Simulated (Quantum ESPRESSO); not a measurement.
## MgS (Niningerite): electronic free energy of the static lattice less the lowest against volume, fitted and tested on a withheld row

System: MgS (Niningerite), 1 Mg and 1 S in the cell, space group Fm-3m. From the study “MgS (Niningerite): from strain to phonon shift”.

Method: DFT LDA, scalar-relativistic, plane waves, PseudoDojo norm-conserving pseudopotentials (Quantum ESPRESSO 7.5). Settings shared by all rows: cutoff 92 Ry, 8×8×8 k-mesh, fixed occupations, SCF threshold 1.00e-12 Ry.

Each row is one run; the cell is scaled evenly and the fractional positions agree within 0.0002.

Results; the value marked ? is withheld (times on 4 MPI ranks of Arm Neoverse N1, shared host):

```csv
volume (Å³/atom),electronic free energy of the static lattice less the lowest (meV/atom),time
15.879,17.54,19 s
16.386,4.17,18 s
16.893,0.00,17 s
17.4,?,17 s
17.906,14.24,16 s
```

Q: Choose a law, fit it, and give the withheld electronic free energy of the static lattice less the lowest (volume = 17.4 Å³/atom).

**Law.** Energy against volume follows the Birch–Murnaghan form, which is a polynomial in the Eulerian strain: second order (which fixes B′ at 4), a parabola in t = (V/16.893)^(−2/3) − 1. In symbols, E = c0 + c1 t + c2 t², with electronic free energy of the static lattice less the lowest in meV/atom.

**Fit.** Least squares on 4 rows gives c0 = -0.002106, c1 = 1.2092 and c2 = 9853.4.

```csv
volume (Å³/atom),t,computed,fit,computed − fit
15.879,0.042131,17.54,17.539,0.001
16.386,0.020522,4.17,4.173,-0.003
16.893,0,0.00,-0.002,0.002
17.906,-0.03808,14.24,14.240,0.000
```

The slope vanishes at t = -6.14e-5, so the minimum lies at V = 16.893 × (1 + t)^(−3/2) = 16.89 Å³/atom. There B = V d²E/dV² = (4/9)(1 + t)² (d²E/dt²) / V = 83.1 GPa.

**Prediction.** At volume = 17.4 Å³/atom, t = -0.019521, so the law predicts 3.729 meV/atom. The computed value is 3.73 meV/atom, within one unit of its last digit of the prediction. The row lies between fitted rows, so this is an interpolation.

[Host names and launcher messages were left out of these logs when they were recorded.]

[Logs are printed without paths, hosts, clocks, repeated set-up lines and the standing remarks that a program may print on its own settings, such as how far it seeks lower states.]

[Hosts, paths, dates, database ids (printed as entryN), source tags and the programs' standing remarks are cut or masked in the printed files.]
